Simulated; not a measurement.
**Se_Br (0) in a 72-atom cell of SrBr2 (Pnma)**

How does the lattice of SrBr2 (Pnma) respond to Se_Br at charge 0, and which states lie at the filling edge? The model is a cell of 72 host atoms with 1 Br taken out and 1 Se put in.

Method: plane-wave PAW DFT, PBEsol; relaxation and single points of a defect supercell.

**1. Starting point**

The cell holds 72 atoms: 24 Sr, 47 Br and 1 Se. Its edges and angles: a = 11.228 Å, b = 14.057 Å, c = 15.403 Å, α = 90.0°, β = 90.0°, γ = 90.0°. It derives from SrBr2 (space group Pnma). Nearest the centre at fractional (0.625, 0.417, 0.440): Se33 at 0.00 Å, Sr4 at 3.04 Å, Sr28 at 3.04 Å, Sr37 at 3.05 Å, Br11 at 3.79 Å, Br35 at 3.79 Å, Br30 at 3.84 Å, Br42 at 3.87 Å.

Coordinates:

```xyz
72
Lattice="11.2284 0.0000 0.0000 0.0000 14.0567 0.0000 0.0000 0.0000 15.4034" Properties=species:S:1:pos:R:3 pbc="T T T"
Sr    9.3400    1.1714    1.0496
Sr    1.8883    3.5142    6.6521
Sr    3.7258    1.1714    2.8012
Sr    7.5025    3.5142    4.9005
Br    4.3842    3.5142    4.7567
Br    6.8442    1.1714    2.9450
Br    1.4026    1.1714    4.7745
Br    1.2300    1.1714    0.9059
Br    7.0168    1.1714    6.7780
Br    9.8258    3.5142    2.9272
Br    9.9984    3.5142    6.7958
Br    4.2116    3.5142    0.9236
Sr    9.3400    1.1714    8.7513
Sr    1.8883    3.5142   14.3538
Sr    3.7258    1.1714   10.5029
Sr    7.5025    3.5142   12.6022
Br    4.3842    3.5142   12.4584
Br    6.8442    1.1714   10.6466
Br    1.4026    1.1714   12.4762
Br    1.2300    1.1714    8.6076
Br    7.0168    1.1714   14.4797
Br    9.8258    3.5142   10.6289
Br    9.9984    3.5142   14.4975
Br    4.2116    3.5142    8.6253
Sr    9.3400    5.8570    1.0496
Sr    1.8883    8.1997    6.6521
Sr    3.7258    5.8570    2.8012
Sr    7.5025    8.1997    4.9005
Br    4.3842    8.1997    4.7567
Br    6.8442    5.8570    2.9450
Br    1.4026    5.8570    4.7745
Br    1.2300    5.8570    0.9059
Se    7.0168    5.8570    6.7780
Br    9.8258    8.1997    2.9272
Br    9.9984    8.1997    6.7958
Br    4.2116    8.1997    0.9236
Sr    9.3400    5.8570    8.7513
Sr    1.8883    8.1997   14.3538
Sr    3.7258    5.8570   10.5029
Sr    7.5025    8.1997   12.6022
Br    4.3842    8.1997   12.4584
Br    6.8442    5.8570   10.6466
Br    1.4026    5.8570   12.4762
Br    1.2300    5.8570    8.6076
Br    7.0168    5.8570   14.4797
Br    9.8258    8.1997   10.6289
Br    9.9984    8.1997   14.4975
Br    4.2116    8.1997    8.6253
Sr    9.3400   10.5425    1.0496
Sr    1.8883   12.8853    6.6521
Sr    3.7258   10.5425    2.8012
Sr    7.5025   12.8853    4.9005
Br    4.3842   12.8853    4.7567
Br    6.8442   10.5425    2.9450
Br    1.4026   10.5425    4.7745
Br    1.2300   10.5425    0.9059
Br    7.0168   10.5425    6.7780
Br    9.8258   12.8853    2.9272
Br    9.9984   12.8853    6.7958
Br    4.2116   12.8853    0.9236
Sr    9.3400   10.5425    8.7513
Sr    1.8883   12.8853   14.3538
Sr    3.7258   10.5425   10.5029
Sr    7.5025   12.8853   12.6022
Br    4.3842   12.8853   12.4584
Br    6.8442   10.5425   10.6466
Br    1.4026   10.5425   12.4762
Br    1.2300   10.5425    8.6076
Br    7.0168   10.5425   14.4797
Br    9.8258   12.8853   10.6289
Br    9.9984   12.8853   14.4975
Br    4.2116   12.8853    8.6253
```

The host's dielectric constants go in as inputs: (3.26, 3.26, 3.29) for the electrons alone, (6.43, 6.55, 6.35) with the ions, from a response run on this crystal (DFPT, PBEsol) at that run's own cell.

The cell's shortest repeat is 11.2 Å.

Spin is on, and the cell's moment is fixed at 1 μB.

**2. Relaxing the atoms, PBEsol**

Random displacements of about 0.05 Å break the site symmetry at the start, so that the relaxation can reach a distorted minimum if there is one. Forces are taken at one point at (¼, ¼, ¼). The electron count is odd, so at least one spin is unpaired; this run locks the moment at 1 μB.

Contents of q0_M1.relax/input.yaml:

```yaml
crystal:
  lattice:
    - [11.2283681, 0.0, 0.0]
    - [0.0, 4.68556281, 0.0]
    - [0.0, 0.0, 7.70168959]
  atoms:
    - { symbol: Sr, position: [0.83182333, 0.25, 0.13628497] }
    - { symbol: Sr, position: [0.16817667, 0.75, 0.86371503] }
    - { symbol: Sr, position: [0.33182333, 0.25, 0.36371503] }
    - { symbol: Sr, position: [0.66817667, 0.75, 0.63628497] }
    - { symbol: Br, position: [0.39045606, 0.75, 0.61762279] }
    - { symbol: Br, position: [0.60954394, 0.25, 0.38237721] }
    - { symbol: Br, position: [0.12491414, 0.25, 0.6199282] }
    - { symbol: Br, position: [0.10954394, 0.25, 0.11762279] }
    - { symbol: Br, position: [0.62491414, 0.25, 0.8800718] }
    - { symbol: Br, position: [0.87508586, 0.75, 0.3800718] }
    - { symbol: Br, position: [0.89045606, 0.75, 0.88237721] }
    - { symbol: Br, position: [0.37508586, 0.75, 0.1199282] }
  supercell: [1, 3, 2]
  defects: [{ substitution: { at: 32, symbol: Se } }]
basis:
  ecutwfc: 420
  xc_grid: 2
hamiltonian:
  xc: pbesol
  pseudopotentials: { kind: paw, paw: { folder: soft_1 }, xc_functional: pbe }
kpoints:
  mp_grid: { grid: [1, 1, 1], shift: [0.25, 0.25, 0.25] }
magnetization:
  spin_polarized: true
  initial_magnetization: 1
  spin_locking: { lock_magnetization: hard }
scf:
  occupations: { method: fixed }
  max_iter: 60
output:
  forces: true
  charged_corrections: { epsilon: [3.26, 3.26, 3.29], static_epsilon: [6.43, 6.55, 6.35] }
relax:
  f_tol: 0.02
  max_steps: 80
  random_displacement: { amplitude: 0.05, seed: 1127 }
checkpoint:
  write: "../q0_M1.relax.run"
  compress: false
  write_wavefunctions: true
  write_every: 100000
```

Run with:

```sh
dft run input.yaml --threads 4 --pin off --max-ram 15073MiB --backend cpu --events-out ev --progress --plain --runs-dir out
```

Numbers of over 12 decimals in the logs are rounded to 6 here.

What it wrote:

```text
[... repeated set-up lines and file paths are left out, and long positions are rounded to six places ...]
Engine: dft, aarch64-unknown-linux-gnu
Pseudopotentials: kind: paw
Pseudopotential: Sr, paw, valence charge 10, recommended cutoff 420 eV (normal), soft_1/Sr.paw
Pseudopotential: Br, paw, valence charge 7, recommended cutoff 420 eV (normal), soft_1/Br.paw
Pseudopotential: Se, paw, valence charge 16, recommended cutoff 420 eV (normal), soft_1/Se.paw
Functional definition: PBEsol
  exchange = pbesol_x
  correlation = pbesol_c
Crystal: 72 atoms, lattice volume = 2431.172 Å³
Basis set: ecut = 420 eV, 47533 PW (Γ), exchange–correlation on 160×192×216 points (8 copies of the dense FFT grid, shifted against one another)
Bands: 365, of which v1, the nominal top of the filled ones, is band 293 counted from 1 (292 counted from 0)
Symmetry: 1 space group operations
k-points: 1
Non-local potential: Sr, projectors of the file, l = 0: 3, l = 1: 2, l = 2: 2
Non-local potential: Br, projectors of the file, l = 0: 2, l = 1: 2, l = 2: 2
Non-local potential: Se, projectors of the file, l = 0: 2, l = 1: 2, l = 2: 3, l = 3: 1
PAW form: soft (Blöchl's): semilocal exchange-correlation on the pseudo side does not see the compensation charge
PAW frozen core: Sr, regenerated for the run's functional, and the local potential with it (the file was generated under x = pbe(κ = 0.804, μ = 0.219515), c = pbe(β = 0.066725))
PAW frozen core: Br, regenerated for the run's functional, and the local potential with it (the file was generated under x = pbe(κ = 0.804, μ = 0.219515), c = pbe(β = 0.066725))
PAW frozen core: Se, regenerated for the run's functional, and the local potential with it (the file was generated under x = pbe(κ = 0.804, μ = 0.219515), c = pbe(β = 0.066725))
PAW one-centre angular grid: Sr, 110 points (default); XC on 64 Gauss nodes
PAW one-centre angular grid: Br, 110 points (default); XC on 64 Gauss nodes
PAW one-centre angular grid: Se, 590 points (default); XC on 64 Gauss nodes
Initial density: superposition of atomic densities (chi_scale 0.1, normalization cell, long waves kept (reshape's long-wave potential 0.20 eV rms))
Starting moments: Σ|m| = 1 μB on 72 of 72 sites
Initial wavefunctions: pseudopotential atomic-orbital guess
Functional: x = pbesol(κ = 0.804, μ = 0.123457), c = pbesol(β = 0.046)
SCF iter   1: F=—  HF=-218038.801320 eV  |F-HF|=—  |Δ(HF+E_count)|=         —  Δρ=1.97e-2 (↑1.90e-2 ↓1.97e-2)  dr2=1.03e2  dr2_m=3.80e-2  M=1.000 μB ∫|m|=1.026 μB  β_m=0.30  ethr=3.10e-3  ⟨swp⟩=11.0  Hψ=3722  notcnv=0  defer=138
preconditioner: auto → Resta (q_TF=auto, 2.152 Å⁻¹)  ε∞=3.6  [insulator: Δε(μ)=0.073 eV  Ē_g=9.192 eV  n_scr=408 (ndim 8)  ℏωp=14.7 eV  f_vac=0.013  ε∞_Penn≈3.6]
spin=Collinear: Resta preconditioning applied to the charge; magnetization (m = ρ↑ − ρ↓) channel mixes plain (no charge-response kernel on spin).
SCF iter   2: F=—  HF=-218017.096126 eV  |F-HF|=—  |Δ(HF+E_count)|=    2.17e1  Δρ=1.19e-2 (↑1.15e-2 ↓1.19e-2)  dr2=3.56e1  dr2_m=8.15e-2  M=1.000 μB ∫|m|=1.054 μB  β_m=0.50  ethr=3.10e-3  ⟨swp⟩=9.0  Hψ=1686  notcnv=0  defer=136
SCF iter   3: F=—  HF=-218004.575516 eV  |F-HF|=—  |Δ(HF+E_count)|=    1.25e1  Δρ=3.77e-3 (↑3.59e-3 ↓3.77e-3)  dr2=3.26e0  dr2_m=1.82e-2  M=1.000 μB ∫|m|=1.092 μB  β_m=0.57  ethr=3.10e-3  ⟨swp⟩=7.0  Hψ=1436  notcnv=0  defer=132
SCF iter   4: F=—  HF=-218003.853699 eV  |F-HF|=—  |Δ(HF+E_count)|=   7.22e-1  Δρ=1.92e-3 (↑1.82e-3 ↓1.92e-3)  dr2=4.86e-1  dr2_m=2.78e-3  M=1.000 μB ∫|m|=1.105 μB  β_m=0.78  ethr=5.57e-4  ⟨swp⟩=4.0  Hψ=1401  notcnv=0  defer=141
SCF iter   5: F=—  HF=-218003.914207 eV  |F-HF|=—  |Δ(HF+E_count)|=   6.05e-2  Δρ=3.89e-4 (↑3.67e-4 ↓3.89e-4)  dr2=3.47e-2  dr2_m=1.36e-4  M=1.000 μB ∫|m|=1.095 μB  β_m=0.76  ethr=8.30e-5  ⟨swp⟩=6.0  Hψ=1206  notcnv=0  defer=141
SCF iter   6: F=—  HF=-218003.932089 eV  |F-HF|=—  |Δ(HF+E_count)|=   1.79e-2  Δρ=1.92e-4 (↑1.87e-4 ↓1.92e-4)  dr2=6.86e-3  dr2_m=1.25e-5  M=1.000 μB ∫|m|=1.086 μB  β_m=0.86  ethr=5.93e-6  ⟨swp⟩=4.0  Hψ=1381  notcnv=0  defer=141
SCF iter   7: F=—  HF=-218003.944166 eV  |F-HF|=—  |Δ(HF+E_count)|=   1.21e-2  Δρ=7.58e-5 (↑6.71e-5 ↓7.58e-5)  dr2=1.09e-3  dr2_m=5.32e-6  M=1.000 μB ∫|m|=1.086 μB  β_m=0.87  ethr=1.17e-6  ⟨swp⟩=3.5  Hψ=1265  notcnv=0  defer=141
SCF iter   8: F=—  HF=-218003.945856 eV  |F-HF|=—  |Δ(HF+E_count)|=   1.69e-3  Δρ=2.13e-5 (↑2.04e-5 ↓2.13e-5)  dr2=9.67e-5  dr2_m=4.98e-7  M=1.000 μB ∫|m|=1.085 μB  β_m=0.93  ethr=1.86e-7  ⟨swp⟩=3.0  Hψ=1197  notcnv=0  defer=141
SCF iter   9: F=—  HF=-218003.946130 eV  |F-HF|=—  |Δ(HF+E_count)|=   2.74e-4  Δρ=6.80e-6 (↑5.65e-6 ↓6.80e-6)  dr2=7.76e-6  dr2_m=9.50e-8  M=1.000 μB ∫|m|=1.085 μB  β_m=0.97  ethr=1.71e-9  ⟨swp⟩=3.0  Hψ=2578  notcnv=0
SCF iter  10: F=-218003.946152 eV  HF=-218003.946152 eV  |F-HF|=3.43e-7  |Δ(HF+E_count)|=   2.13e-5  Δρ=1.82e-6 (↑1.75e-6 ↓1.82e-6)  dr2=4.96e-7  dr2_m=5.05e-9  M=1.000 μB ∫|m|=1.085 μB  ethr=1.33e-9  ⟨swp⟩=4.0  Hψ=1850  notcnv=0
SCF 1 converged in 10 iterations: F = -218003.946152 eV  dr2 = 4.96e-7
  greatest PAW one-centre occupation: 1.000 electrons in one spin orbital (limit 2), on the Se atom at site 32 (counted from 0), in its partial waves of l = 2
relax step   1: F+E_penalty+E_count = -218003.94615189 eV  Δ(F+E_penalty+E_count) = +0.000e0 eV  max|allowed force component| = 2.854e-1 eV/Å  Δτ_max = 0.0000 Å  (10 SCF iters, dr2 threshold 1.00e-5 eV, accepted)
[... the SCF cycles and remarks between the steps are left out from here to the last step ...]
relax step   2: F+E_penalty+E_count = -218004.24493830 eV  Δ(F+E_penalty+E_count) = -2.988e-1 eV  max|allowed force component| = 1.263e-1 eV/Å  Δτ_max = 0.1818 Å  (7 SCF iters, dr2 threshold 5.09e-6 eV, accepted)
relax step   3: F+E_penalty+E_count = -218004.27188176 eV  Δ(F+E_penalty+E_count) = -2.694e-2 eV  max|allowed force component| = 2.375e-2 eV/Å  Δτ_max = 0.0495 Å  (6 SCF iters, dr2 threshold 9.97e-7 eV, accepted)
SCF iter   1: F=—  HF=-218004.273416 eV  |F-HF|=—  |Δ(HF+E_count)|=         —  Δρ=1.18e-4 (↑1.11e-4 ↓1.18e-4)  dr2=1.97e-3  dr2_m=1.62e-5  M=1.000 μB ∫|m|=1.084 μB  β_m=0.30  ethr=4.60e-6  ⟨swp⟩=7.0  Hψ=1364  notcnv=0  defer=141
SCF iter   2: F=—  HF=-218004.273277 eV  |F-HF|=—  |Δ(HF+E_count)|=   1.39e-4  Δρ=8.02e-5 (↑7.45e-5 ↓8.02e-5)  dr2=7.87e-4  dr2_m=8.74e-6  M=1.000 μB ∫|m|=1.084 μB  β_m=0.55  ethr=3.36e-7  ⟨swp⟩=2.0  Hψ=989  notcnv=0  defer=141
SCF iter   3: F=—  HF=-218004.273058 eV  |F-HF|=—  |Δ(HF+E_count)|=   2.18e-4  Δρ=2.06e-5 (↑2.00e-5 ↓2.06e-5)  dr2=2.89e-5  dr2_m=5.55e-7  M=1.000 μB ∫|m|=1.083 μB  β_m=0.56  ethr=1.35e-7  ⟨swp⟩=2.0  Hψ=1126  notcnv=0  defer=141
SCF iter   4: F=—  HF=-218004.273441 eV  |F-HF|=—  |Δ(HF+E_count)|=   3.83e-4  Δρ=9.26e-6 (↑8.85e-6 ↓9.26e-6)  dr2=6.05e-6  dr2_m=1.42e-7  M=1.000 μB ∫|m|=1.083 μB  β_m=0.78  ethr=4.94e-9  ⟨swp⟩=2.0  Hψ=887  notcnv=0  defer=141
SCF iter   5: F=—  HF=-218004.273443 eV  |F-HF|=—  |Δ(HF+E_count)|=   1.38e-6  Δρ=1.73e-6 (↑1.52e-6 ↓1.73e-6)  dr2=2.88e-7  dr2_m=6.73e-9  M=1.000 μB ∫|m|=1.083 μB  β_m=0.83  ethr=1.03e-9  ⟨swp⟩=2.0  Hψ=1171  notcnv=0  defer=141
iter 6 did not close the SCF: its close was put off for a magnetic moment that had not settled (scf_convergence_deferred on its scf_iter line)
SCF iter   6: F=-218004.273443 eV  HF=-218004.273443 eV  |F-HF|=1.85e-8  |Δ(HF+E_count)|=   9.65e-8  Δρ=6.09e-7 (↑5.16e-7 ↓6.09e-7)  dr2=4.46e-8  dr2_m=1.37e-9  M=1.000 μB ∫|m|=1.083 μB  β_m=0.91  ethr=1.71e-11  ⟨swp⟩=5.0  Hψ=2202  notcnv=0
SCF iter   7: F=-218004.273443 eV  HF=-218004.273443 eV  |F-HF|=1.16e-10  |Δ(HF+E_count)|=   3.68e-8  Δρ=1.65e-7 (↑1.40e-7 ↓1.65e-7)  dr2=3.54e-9  dr2_m=9.66e-11  M=1.000 μB ∫|m|=1.083 μB  ethr=7.62e-12  ⟨swp⟩=1.0  Hψ=1926  notcnv=0
SCF 4 converged in 7 iterations: F = -218004.273443 eV  dr2 = 3.54e-9
relax step   4: F+E_penalty+E_count = -218004.27344283 eV  Δ(F+E_penalty+E_count) = -1.561e-3 eV  max|allowed force component| = 7.720e-3 eV/Å  Δτ_max = 0.0114 Å  (7 SCF iters, accepted)
NSCF: frozen V_eff on 1 k-points
the band table was solved once a step of the walk had ended and its energy, with any forces and stress, was formed, with the checks that follow a solve (3857 applications of the Hamiltonian). They found nothing against the state; [...]
SCF converged after 7 iterations
Stability checked in part: among states of this total moment the steps that led to this state did not find it unstable. No probe was made; neither looks for a lower state of another moment (fixed_total_moment; see scf.lower_state_search)
Magnetization: 1.0000 μB (293.0000 up, 292.0000 down)
Absolute magnetization: 1.0727 μB (∫|ρ↑−ρ↓|, with the PAW one-centre terms)
Spin contamination: 0.0026 ħ² per cell (⟨S²⟩ above its minimum at these occupations)
Per-site moments (μB) at R_I (Å): [(-3.248970630013648e-6, 1.253223), (0.00053288, 1.252871), (0.000155611, 1.254054), [... 69 left out ...]
Free energy (F): -218004.273443 eV
Harris-Foulkes:  -218004.273443 eV  (|F-HF|=1.16e-10)
Internal energy: -218004.273443 eV  (E = F + TS)
E sigma→0 (E₀):  -218004.273443 eV
Fermi energy:    3.572423 (↑ 3.338377, ↓ 3.572423) eV
--- Per-component energies (eV) ---
  E_band       = -4131.657987
  E_kinetic    = 11916.542967
  E_local      = -31952.054809  (includes V_loc(G=0)·N_el)
  E_nonlocal   = 7710.074671
  E_hartree    = 9326.950310
  E_xc         = -13444.061203
  E_vxc        = -8980.276522  (∫ρ·V_xc dr)
  E_paw        = -172089.867370  (= ΣΔE_a)
  E_vpaw       = -1479.842153  (= ΣTr[D̂ρ^β])
  E_aug_tail   = -0.000752  (compensation charges beyond the density's cutoff)
  E_ewald      = -29480.426791
  E_core_change = 8.569535  (= ΣΔE_core)
  E_smearing   = -0.000000  (= −TS)
  E_closure    = 0.000000  (closes the sum)
  Σ components = -218004.273443   (vs F -218004.273443, Δ=0.00e0)
--- Forces (eV/Å), atoms counted from 1 ---
  atom   1  Sr     0.00527253     0.00760357    -0.00456393
  atom   2  Sr    -0.00026013     0.00313426     0.00078765
  [... 1 atom left out ...]
  atom   4  Sr     0.00264584     0.00391669    -0.00123234
  atom   5  Br     0.00199781    -0.00066948     0.00107469
  [... 5 atoms left out ...]
  atom  11  Br    -0.00273115    -0.00323103    -0.00051122
  [... 16 atoms left out ...]
  atom  28  Sr     0.00557124    -0.00763668     0.00315329
  atom  29  Br     0.00187442     0.00250481    -0.00070597
  atom  30  Br    -0.00191106     0.00177730     0.00123156
  [... 2 atoms left out ...]
  atom  33  Se    -0.00241519    -0.00177147    -0.00507795
  [... 1 atom left out ...]
  atom  35  Br     0.00015290     0.00276686    -0.00200379
  [... 1 atom left out ...]
  atom  37  Sr     0.00282647     0.00123884     0.00450069
  [... 4 atoms left out ...]
  atom  42  Br    -0.00369521     0.00060125     0.00168056
  [... 30 atoms left out ...]
  max |Σ_I F_I| component: 1.22e-5 eV/Å
--- Band table (eV) ---
  k-point 0 ↑: bands = ["-42.4121", "-42.3189", "-42.3126", "-42.0287", [... 357 left out ...] "9.5231", "9.5266", "9.5547", "9.5662"]
  k-point 0 ↓: bands = ["-42.2538", "-42.1982", "-42.1921", "-42.0055", [... 357 left out ...] "9.5274", "9.5321", "9.5577", "9.5680"]
--- Relaxed structure (4 steps of the walk, 4 accepted, 0 SCFs on fresh bases) ---
  F+E_penalty+E_count = -218004.27344283 eV   max|allowed force component| = 7.720e-3 eV/Å
  atoms:
    - { symbol: Sr, position: [0.830931, 0.082784, 0.068194] }
    - { symbol: Sr, position: [0.167165, 0.250393, 0.431022] }
    [... 1 atom left out ...]
    - { symbol: Sr, position: [0.665442, 0.248589, 0.317608] }
    - { symbol: Br, position: [0.388880, 0.250139, 0.308139] }
    [... 5 atoms left out ...]
    - { symbol: Br, position: [0.889276, 0.254327, 0.442373] }
    [... 16 atoms left out ...]
    - { symbol: Sr, position: [0.665353, 0.584750, 0.317393] }
    - { symbol: Br, position: [0.388870, 0.582825, 0.308254] }
    - { symbol: Br, position: [0.608634, 0.416516, 0.190002] }
    [... 2 atoms left out ...]
    - { symbol: Se, position: [0.640503, 0.416801, 0.442290] }
    [... 1 atom left out ...]
    - { symbol: Br, position: [0.889233, 0.578668, 0.442382] }
    [... 1 atom left out ...]
    - { symbol: Sr, position: [0.836280, 0.416499, 0.578189] }
    [... 4 atoms left out ...]
    - { symbol: Br, position: [0.609995, 0.416555, 0.693768] }
    [... 30 atoms left out ...]
```

Wall time 7.8 min (4 threads of Arm Neoverse V1, shared host); peak memory 8.2 GiB; 31 min of CPU time.

The steps of the relaxation:

| step | energy less that of the first step (eV) | largest force component (eV/Å) |
| --- | --- | --- |
| 1 | 0.0000 | 0.2854 |
| 2 | -0.2988 | 0.1263 |
| 3 | -0.3257 | 0.0238 |
| 4 | -0.3273 | 0.0077 |

The atoms that moved most (Å, from the sites as typed, ahead of the random displacement, the mean shift of all atoms taken out):

| atom | dx | dy | dz | length |
| --- | --- | --- | --- | --- |
| Se33 | 0.180 | 0.004 | 0.036 | 0.183 |
| Sr37 | 0.055 | -0.001 | 0.156 | 0.165 |
| Br22 | 0.024 | -0.055 | 0.062 | 0.087 |
| Br46 | 0.024 | 0.054 | 0.063 | 0.086 |
| Br35 | -0.009 | -0.064 | 0.020 | 0.067 |
| Br11 | -0.009 | 0.062 | 0.019 | 0.066 |
| Br24 | 0.026 | 0.023 | -0.026 | 0.043 |
| Br42 | 0.010 | 0.000 | 0.041 | 0.042 |

The largest force component ends at 0.0077 eV/Å, within the tolerance of 0.02 eV/Å. The energy fell by 0.33 eV, counted from the randomly displaced start.

Neighbours of Se33 at the end:

| atom | distance (Å) |
| --- | --- |
| Sr37 | 3.035 |
| Sr28 | 3.058 |
| Sr4 | 3.059 |
| Br35 | 3.602 |
| Br11 | 3.608 |
| Br42 | 3.889 |
| Br30 | 3.903 |
| Br48 | 4.162 |
| Br24 | 4.164 |
| Br29 | 4.206 |
| Br5 | 4.212 |

[end of part 1 of 2]

[Logs are printed without paths, hosts, clocks, repeated set-up lines and the standing remarks that a program may print on its own settings, such as how far it seeks lower states.]

[Hosts, paths, dates, database ids (printed as entryN), source tags and the programs' standing remarks are cut or masked in the printed files.]

[A defect's name tells the site on which it was built; relaxed atoms can leave that site.]

[For some hosts the program warned that the k-mesh of the response run may be too coarse for force constants and the static dielectric constant; such warnings are not shown here.]
